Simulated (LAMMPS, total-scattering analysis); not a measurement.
**21SiO2-42TiO2-6ZrO2-31NiO (mol %) at several temperatures, unlabelled**

21SiO2-42TiO2-6ZrO2-31NiO (mol %) (Si 7.8, Ti 15.6, Zr 2.2, Ni 11.6, O 62.8 atom %) was run from a melt by classical molecular dynamics (LAMMPS) with the Morse and Coulomb pair potential with partial charges (Pedone, Malavasi, Menziani, Cormack and Segre, J. Phys. Chem. B 110, 11780 (2006)), 1000 atoms, and sampled at 300, 900 and 1800 K. The totals are in Faber–Ziman form. Below 4 Å⁻¹ the partials are summed on the cell's own reciprocal vectors (from 0.26 Å⁻¹) and folded with a Gaussian of σ = 0.07 Å⁻¹; above it they are transforms of g(r) out to 12.1 Å, tapered over the last 40 %. X-rays take neutral-atom form factors, neutrons coherent lengths (Si 4.15071, Ti -3.37, Zr 7.16, Ni 10.3, O 5.8037 fm). G(r) = 4πrρ₀[g(r) − 1] carries the resolution of a Lorch-windowed transform up to 30 Å⁻¹. The patterns are simulated, not measured. The potential has fixed partial charges and no three-body term, so angles and changes of cation coordination with composition are its weak points, and some glasses come out too dense.

X-ray S(Q):

| Q (Å⁻¹) | A | B | C |
| --- | --- | --- | --- |
| 1.00 | -0.03 | -0.04 | -0.02 |
| 1.25 | 0.06 | 0.09 | 0.05 |
| 1.50 | 0.41 | 0.49 | 0.39 |
| 1.75 | 0.98 | 1.01 | 0.93 |
| 2.00 | 1.16 | 1.11 | 1.20 |
| 2.25 | 1.04 | 1.07 | 1.09 |
| 2.50 | 0.84 | 0.76 | 0.86 |
| 2.75 | 0.55 | 0.61 | 0.52 |
| 3.00 | 0.62 | 0.67 | 0.66 |
| 3.25 | 0.75 | 0.78 | 0.72 |
| 3.50 | 0.96 | 1.00 | 1.08 |
| 3.75 | 1.01 | 1.13 | 1.26 |
| 4.00 | 1.30 | 1.31 | 1.32 |
| 4.25 | 1.44 | 1.36 | 1.46 |
| 4.50 | 1.30 | 1.23 | 1.36 |
| 4.75 | 1.04 | 1.03 | 1.07 |
| 5.00 | 0.84 | 0.89 | 0.82 |
| 5.25 | 0.80 | 0.86 | 0.76 |
| 5.50 | 0.87 | 0.90 | 0.84 |
| 5.75 | 0.94 | 0.95 | 0.95 |
| 6.00 | 0.98 | 0.97 | 1.00 |
| 6.25 | 0.98 | 0.97 | 0.96 |
| 6.50 | 0.96 | 0.96 | 0.95 |
| 6.75 | 0.97 | 0.98 | 0.98 |
| 7.00 | 1.03 | 1.02 | 1.02 |
| 7.25 | 1.07 | 1.05 | 1.08 |
| 7.50 | 1.07 | 1.06 | 1.10 |
| 7.75 | 1.05 | 1.05 | 1.07 |
| 8.00 | 1.02 | 1.03 | 1.01 |

Maxima of the X-ray G(r), r in Å (Å⁻²): A: 1.83 (1.1), 3.48 (1.4), 4.45 (0.3), 6.22 (0.1), 7.91 (0.1); B: 1.84 (1.0), 3.46 (1.0), 4.42 (0.3), 6.32 (0.1), 8.31 (0.1), 11.21 (0.1); C: 1.82 (1.3), 3.48 (1.5), 4.49 (0.4), 5.99 (0.2), 6.75 (0.0), 7.78 (0.1).

**Question.** Match A to C with the temperatures and say which state each is in.

The highest of the first maxima of G(r) sinks as thermal motion grows: C 1.53, A 1.36, B 1.04. The oscillations beyond 6 Å have r.m.s. C 0.09, A 0.07, B 0.06 Å⁻².

| pattern | T (K) | state | density (g/cm³) | largest m.s.d. (Å²) | Q6 |
| --- | --- | --- | --- | --- | --- |
| C | 300 | rigid | 3.401 | 0.13 | 0.03 |
| A | 900 | rigid | 3.351 | 0.45 | 0.03 |
| B | 1800 | viscous | 3.245 | 7.17 | 0.02 |

Q6 is the global bond-order parameter: in a liquid or glass it falls as one over the root of the number of bonds (a few hundredths in 600 atoms, up to 0.15 in 64), and in a crystal it lies between about 0.1 and 0.65 by structure.

Measured cost of a run of the study that this comes from (LAMMPS, dynamics of 35284 steps in all, Zr11Ti78Si39Ni58O314, 1000 atoms): 2.7 min on 1 thread of Arm Neoverse V2, shared host.
